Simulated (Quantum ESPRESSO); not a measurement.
## Be2C (Fm-3m): phonons against volume

Aim: how the vibrations of Be2C shift with volume, and the expansion that follows.

Measurements to reproduce:
- heat capacity C_P per formula unit 43.3 J/mol/K near room temperature (given in “High-Throughput Prediction of Finite-Temperature Properties using the Quasi-Harmonic Approximation”, 2016, arXiv:1603.06924)

Calculated with Quantum ESPRESSO 7.5; DFT PBE, scalar-relativistic, plane waves, GBRV ultrasoft pseudopotentials.

The database entry behind the starting cell differs from later determinations by our own check (0.1 to 0.3 % short, probably kX units), so it need not match the best structure at ambient conditions.

### Step 1. Set-up

It takes space group Fm-3m (No. 225, cubic). Conventional cell: a = 4.330 Å, b = 4.330 Å, c = 4.330 Å, α = 90.00°, β = 90.00°, γ = 90.00°. Be has 4 C at 1.87 Å nearest. C has 8 Be at 1.87 Å nearest. Farther neighbours are not listed.

### Step 2. Probe on a coarse mesh

Before spending time, one coarse run tells the gap and the pressure of the starting cell.

Input file probe.in:

```
&CONTROL
  calculation = 'scf'
  prefix      = 'x'
  outdir      = './tmp'
  pseudo_dir  = './pseudo'
  tprnfor     = .true.
  tstress     = .true.
  verbosity   = 'high'
/
&SYSTEM
  ibrav       = 0
  nat         = 3
  ntyp        = 2
  ecutwfc     = 45.0
  ecutrho     = 270.0
  occupations = 'smearing'
  smearing    = 'gaussian'
  degauss     = 0.01
/
&ELECTRONS
  conv_thr         = 1.0d-07
  mixing_beta      = 0.7
  electron_maxstep = 100
/
ATOMIC_SPECIES
 Be      9.0122  Be.upf
 C      12.0110  C.upf
CELL_PARAMETERS angstrom
     0.000000000    2.165000000    2.165000000
     2.165000000    0.000000000    2.165000000
     2.165000000    2.165000000    0.000000000
ATOMIC_POSITIONS crystal
 Be     0.250000000   0.250000000   0.250000000
 Be     0.750000000   0.750000000   0.750000000
 C      0.000000000   0.000000000   0.000000000
K_POINTS automatic
 8 8 8 0 0 0
```

Command:

```sh
OMP_NUM_THREADS=1 mpirun -n 8 pw.x -nk 8 -in probe.in > probe.out
```

What it wrote:

```text
Program PWSCF v.7.5

     This program is part of the open-source Quantum ESPRESSO suite
     for quantum simulation of materials; please cite
         "P. Giannozzi et al., J. Phys.:Condens. Matter 21 395502 (2009);
         "P. Giannozzi et al., J. Phys.:Condens. Matter 29 465901 (2017);
         "P. Giannozzi et al., J. Chem. Phys. 152 154105 (2020);
     in publications or presentations arising from this work. More details at

     Message from routine setup:
     using ibrav=0 with symmetry is DISCOURAGED, use correct ibrav instead

     G-vector sticks info
     --------------------
     sticks:   dense  smooth     PW     G-vecs:    dense   smooth      PW
     Sum         625     421    139                10177     5601    1067

     Using Slab Decomposition

     bravais-lattice index     =            0
     lattice parameter (alat)  =       5.7859  a.u.
     unit-cell volume          =     136.9621 (a.u.)^3
     number of atoms/cell      =            3
     number of atomic types    =            2
     number of electrons       =        12.00
     number of Kohn-Sham states=           10
     kinetic-energy cutoff     =      45.0000  Ry
     charge density cutoff     =     270.0000  Ry
     scf convergence threshold =      1.0E-07
     mixing beta               =       0.7000
     number of iterations used =            8  plain     mixing
     Exchange-correlation= SLA  PW   PBE  PBE
                           (   1   4   3   4   0   0   0)

     celldm(1)=   5.785911  celldm(2)=   0.000000  celldm(3)=   0.000000
     celldm(4)=   0.000000  celldm(5)=   0.000000  celldm(6)=   0.000000

     crystal axes: (cart. coord. in units of alat)
               a(1) = (   0.000000   0.707107   0.707107 )
               a(2) = (   0.707107   0.000000   0.707107 )
               a(3) = (   0.707107   0.707107   0.000000 )

     reciprocal axes: (cart. coord. in units 2 pi/alat)
               b(1) = ( -0.707107  0.707107  0.707107 )
               b(2) = (  0.707107 -0.707107  0.707107 )
               b(3) = (  0.707107  0.707107 -0.707107 )

     PseudoPot. # 1 for Be read from file:
     ./pseudo/Be.upf
     Pseudo is Ultrasoft, Zval =  4.0
     Using radial grid of  769 points,  6 beta functions with:
                l(1) =   0
                l(2) =   0
                l(3) =   0
                l(4) =   1
                l(5) =   1
                l(6) =   2
     Q(r) pseudized with 10 coefficients,  rinner =    1.000   1.000   1.000
                                                       1.000   1.000

     PseudoPot. # 2 for C  read from file:
     ./pseudo/C.upf
     Pseudo is Ultrasoft + core correction, Zval =  4.0
     Using radial grid of  721 points,  4 beta functions with:
                l(1) =   0
                l(2) =   0
                l(3) =   1
                l(4) =   1
     Q(r) pseudized with  8 coefficients,  rinner =    1.100   1.100   1.100

     atomic species   valence    mass     pseudopotential
     Be                4.00     9.01220     Be( 1.00)
     C                 4.00    12.01100     C ( 1.00)

     48 Sym. Ops., with inversion, found

                                    s                        frac. trans.

      isym =  1     identity

 cryst.   s( 1) = (     1          0          0      )
                  (     0          1          0      )
                  (     0          0          1      )

 cart.    s( 1) = (  1.0000000 -0.0000000  0.0000000 )
                  ( -0.0000000  1.0000000  0.0000000 )
                  ( -0.0000000  0.0000000  1.0000000 )

      isym =  2     180 deg rotation - cart. axis [0,0,1]

 cryst.   s( 2) = (     0          1         -1      )
                  (     1          0         -1      )
                  (     0          0         -1      )

 cart.    s( 2) = ( -1.0000000  0.0000000  0.0000000 )
                  (  0.0000000 -1.0000000  0.0000000 )
                  (  0.0000000 -0.0000000  1.0000000 )

      isym =  3     180 deg rotation - cart. axis [0,1,0]

 cryst.   s( 3) = (     0         -1          1      )
                  (     0         -1          0      )
                  (     1         -1          0      )

 cart.    s( 3) = ( -1.0000000 -0.0000000 -0.0000000 )
                  (  0.0000000  1.0000000 -0.0000000 )
                  (  0.0000000  0.0000000 -1.0000000 )

      isym =  4     180 deg rotation - cart. axis [1,0,0]

 cryst.   s( 4) = (    -1          0          0      )
                  (    -1          0          1      )
                  (    -1          1          0      )

 cart.    s( 4) = (  1.0000000  0.0000000 -0.0000000 )
                  ( -0.0000000 -1.0000000 -0.0000000 )
                  ( -0.0000000 -0.0000000 -1.0000000 )

      isym =  5     180 deg rotation - cart. axis [1,1,0]

 cryst.   s( 5) = (    -1          0          1      )
[...]
cart.    s( 5) = ( -0.0000000  1.0000000 -0.0000000 )
[...]
isym =  6     180 deg rotation - cart. axis [1,-1,0]

 cryst.   s( 6) = (     0         -1          0      )
[...]
cart.    s( 6) = (  0.0000000 -1.0000000 -0.0000000 )
[...]
isym =  7      90 deg rotation - cart. axis [0,0,-1]

 cryst.   s( 7) = (     0          1          0      )
[...]
cart.    s( 7) = (  0.0000000  1.0000000  0.0000000 )
[...]
isym =  8      90 deg rotation - cart. axis [0,0,1]

 cryst.   s( 8) = (     1          0         -1      )
[...]
cart.    s( 8) = ( -0.0000000 -1.0000000  0.0000000 )
[...]
isym =  9     180 deg rotation - cart. axis [1,0,1]

 cryst.   s( 9) = (    -1          1          0      )
[...]
cart.    s( 9) = (  0.0000000  0.0000000  1.0000000 )
[...]
isym = 10     180 deg rotation - cart. axis [-1,0,1]

 cryst.   s(10) = (     0          0         -1      )
[...]
cart.    s(10) = ( -0.0000000  0.0000000 -1.0000000 )
[...]
isym = 11      90 deg rotation - cart. axis [0,1,0]

 cryst.   s(11) = (     0          0          1      )
[...]
cart.    s(11) = ( -0.0000000 -0.0000000  1.0000000 )
[...]
isym = 12      90 deg rotation - cart. axis [0,-1,0]

 cryst.   s(12) = (     1         -1          0      )
[...]
cart.    s(12) = (  0.0000000 -0.0000000 -1.0000000 )
[...]
isym = 13     180 deg rotation - cart. axis [0,1,1]

[...]
occupation numbers
[...]
k = 0.3536 0.0000 0.0000 (   713 PWs)   bands (ev):

[...]
occupation numbers
[...]
k = 0.4419 0.0884-0.0884 (   697 PWs)   bands (ev):

[...]
occupation numbers
[...]
k =-0.1768-0.5303 0.5303 (   701 PWs)   bands (ev):

[...]
occupation numbers
[...]
k =-0.0884-0.4419 0.4419 (   700 PWs)   bands (ev):

[...]
occupation numbers
[...]
k = 0.0000-0.3536 0.3536 (   688 PWs)   bands (ev):

[...]
k = 0.5303-0.0000 0.0000 (   700 PWs)   bands (ev):

[...]
k =-0.0884-0.6187 0.6187 (   704 PWs)   bands (ev):

[...]
k = 0.0000-0.5303 0.5303 (   706 PWs)   bands (ev):

[...]
k =-0.7071 0.0000 0.0000 (   692 PWs)   bands (ev):

[...]
k = 0.3536 0.1768 0.0000 (   700 PWs)   bands (ev):

[...]
occupation numbers
[...]
k =-0.2652-0.4419 0.6187 (   698 PWs)   bands (ev):

[...]
occupation numbers
[...]
k =-0.1768-0.3536 0.5303 (   702 PWs)   bands (ev):

[...]
occupation numbers
[...]
k =-0.1768-0.5303 0.7071 (   691 PWs)   bands (ev):

[...]
occupation numbers
[...]
k =-0.0884-0.4419 0.6187 (   705 PWs)   bands (ev):

   -89.3598 -89.3552  -1.2960   3.0206   4.5611   5.4578  14.5331  18.3844
    18.9465  22.0271

     occupation numbers
     1.0000   1.0000   1.0000   1.0000   1.0000   1.0000   0.0000   0.0000
     0.0000   0.0000

          k = 0.0000-0.3536 0.5303 (   701 PWs)   bands (ev):

   -89.3593 -89.3557  -1.4892   2.9513   4.4596   6.1485  15.3065  17.8522
    19.2429  21.7017

     occupation numbers
     1.0000   1.0000   1.0000   1.0000   1.0000   1.0000   0.0000   0.0000
     0.0000   0.0000

          k =-0.7071 0.1768-0.0000 (   706 PWs)   bands (ev):

   -89.3618 -89.3532  -1.2026   3.5250   4.4903   4.9405  13.0081  16.8596
    21.2457  23.2090

     occupation numbers
     1.0000   1.0000   1.0000   1.0000   1.0000   1.0000   0.0000   0.0000
     0.0000   0.0000

          k =-0.7071 0.3536 0.0000 (   700 PWs)   bands (ev):

   -89.3575 -89.3575  -1.0292   3.8048   4.1592   4.1592  15.7668  18.2084
    19.6022  19.6022

     occupation numbers
     1.0000   1.0000   1.0000   1.0000   1.0000   1.0000   0.0000   0.0000
     0.0000   0.0000

     the Fermi energy is    10.6414 ev

!    total energy              =     -68.03484836 Ry
     estimated scf accuracy    <       0.00000001 Ry
     smearing contrib. (-TS)   =      -0.00000000 Ry
     internal energy E=F+TS    =     -68.03484836 Ry

     The total energy is F=E-TS. E is the sum of the following terms:
     one-electron contribution =     -27.07117968 Ry
     hartree contribution      =      10.43286439 Ry
     xc contribution           =     -13.96687153 Ry
     ewald contribution        =     -37.42966153 Ry

     convergence has been achieved in   8 iterations

     Forces acting on atoms (cartesian axes, Ry/au):

     atom    1 type  1   force =    -0.00000000    0.00000000    0.00000000
     atom    2 type  1   force =    -0.00000000   -0.00000000    0.00000000
     atom    3 type  2   force =     0.00000000    0.00000000    0.00000000
     The non-local contrib.  to forces
     atom    1 type  1   force =    -0.00000000    0.00000000   -0.00000000
     atom    2 type  1   force =     0.00000000   -0.00000000    0.00000000
     atom    3 type  2   force =     0.00000000    0.00000000   -0.00000000
     The ionic contribution  to forces
     atom    1 type  1   force =     0.00000000    0.00000000    0.00000000
     atom    2 type  1   force =    -0.00000000    0.00000000    0.00000000
     atom    3 type  2   force =     0.00000000    0.00000000    0.00000000
     The local contribution  to forces
     atom    1 type  1   force =    -0.00000000   -0.00000000   -0.00000000
     atom    2 type  1   force =    -0.00000000   -0.00000000   -0.00000000
     atom    3 type  2   force =     0.00000000    0.00000000    0.00000000
     The core correction contribution to forces
     atom    1 type  1   force =     0.00000000    0.00000000    0.00000000
     atom    2 type  1   force =     0.00000000    0.00000000    0.00000000
     atom    3 type  2   force =     0.00000000    0.00000000    0.00000000
     The Hubbard contrib.    to forces
     atom    1 type  1   force =     0.00000000    0.00000000    0.00000000
     atom    2 type  1   force =     0.00000000    0.00000000    0.00000000
     atom    3 type  2   force =     0.00000000    0.00000000    0.00000000
     The SCF correction term to forces
     atom    1 type  1   force =    -0.00000000    0.00000000    0.00000000
     atom    2 type  1   force =     0.00000000   -0.00000000   -0.00000000
     atom    3 type  2   force =     0.00000000    0.00000000    0.00000000

     Total force =     0.000000     Total SCF correction =     0.000000

     Computing stress (Cartesian axis) and pressure

          total   stress  (Ry/bohr**3)                   (kbar)     P=        1.82
   0.00001236  -0.00000000   0.00000000            1.82       -0.00        0.00
  -0.00000000   0.00001236  -0.00000000           -0.00        1.82       -0.00
   0.00000000  -0.00000000   0.00001236            0.00       -0.00        1.82

     kinetic stress (kbar)  10069.71      0.00      0.00
                                0.00  10069.71      0.00
                                0.00      0.00  10069.71

     local   stress (kbar)   5132.01     -0.00     -0.00
                               -0.00   5132.01     -0.00
                               -0.00     -0.00   5132.01

     nonloc. stress (kbar)   -784.72     -0.00     -0.00
                               -0.00   -784.72     -0.00
                               -0.00     -0.00   -784.72

     hartree stress (kbar)   3735.16      0.00      0.00
                                0.00   3735.16      0.00
                                0.00      0.00   3735.16

     exc-cor stress (kbar)  -4603.73     -0.00      0.00
                               -0.00  -4603.73      0.00
                                0.00      0.00  -4603.73

     corecor stress (kbar)   -146.09     -0.00      0.00
                               -0.00   -146.09     -0.00
                                0.00     -0.00   -146.09

     ewald   stress (kbar) -13400.53      0.00      0.00
                                0.00 -13400.53      0.00
                                0.00      0.00 -13400.53

     hubbard stress (kbar)      0.00      0.00      0.00
                                0.00      0.00      0.00
                                0.00      0.00      0.00

     DFT-D   stress (kbar)      0.00      0.00      0.00
[...]
XDM     stress (kbar)      0.00      0.00      0.00
[...]
dft-nl  stress (kbar)      0.00      0.00      0.00
                                0.00      0.00      0.00
                                0.00      0.00      0.00

     TS-vdW  stress (kbar)      0.00      0.00      0.00
                                0.00      0.00      0.00
                                0.00      0.00      0.00

     MDB     stress (kbar)      0.00      0.00      0.00
                                0.00      0.00      0.00
                                0.00      0.00      0.00

     3D-RISM stress (kbar)      0.00      0.00      0.00
                                0.00      0.00      0.00
                                0.00      0.00      0.00

     Writing all to output data dir ./tmp/x.save/ :
     XML data file, charge density, pseudopotentials, collected wavefunctions

   JOB DONE.
```

Run time: 1.5 s. Hardware: 8 MPI ranks of Arm Neoverse V1, shared host.

This step gave:

```
volume per atom   : 6.765 Å³
pressure          : 0.1820 GPa
gap on the k-mesh : 1.173 eV
```

The start is under 0.18 GPa at this level and looks like an insulator or semiconductor on this mesh.

(Continued in part 2 of 9.)

[Logs are printed without paths, hosts, clocks, repeated set-up lines and the standing remarks that a program may print on its own settings, such as how far it seeks lower states.]

[Hosts, paths, dates, database ids (printed as entryN), source tags and the programs' standing remarks are cut or masked in the printed files.]

[A step with changed settings may run another functional than the one named; its input shows which.]

[Of the runs on displaced cells, only some may be shown.]
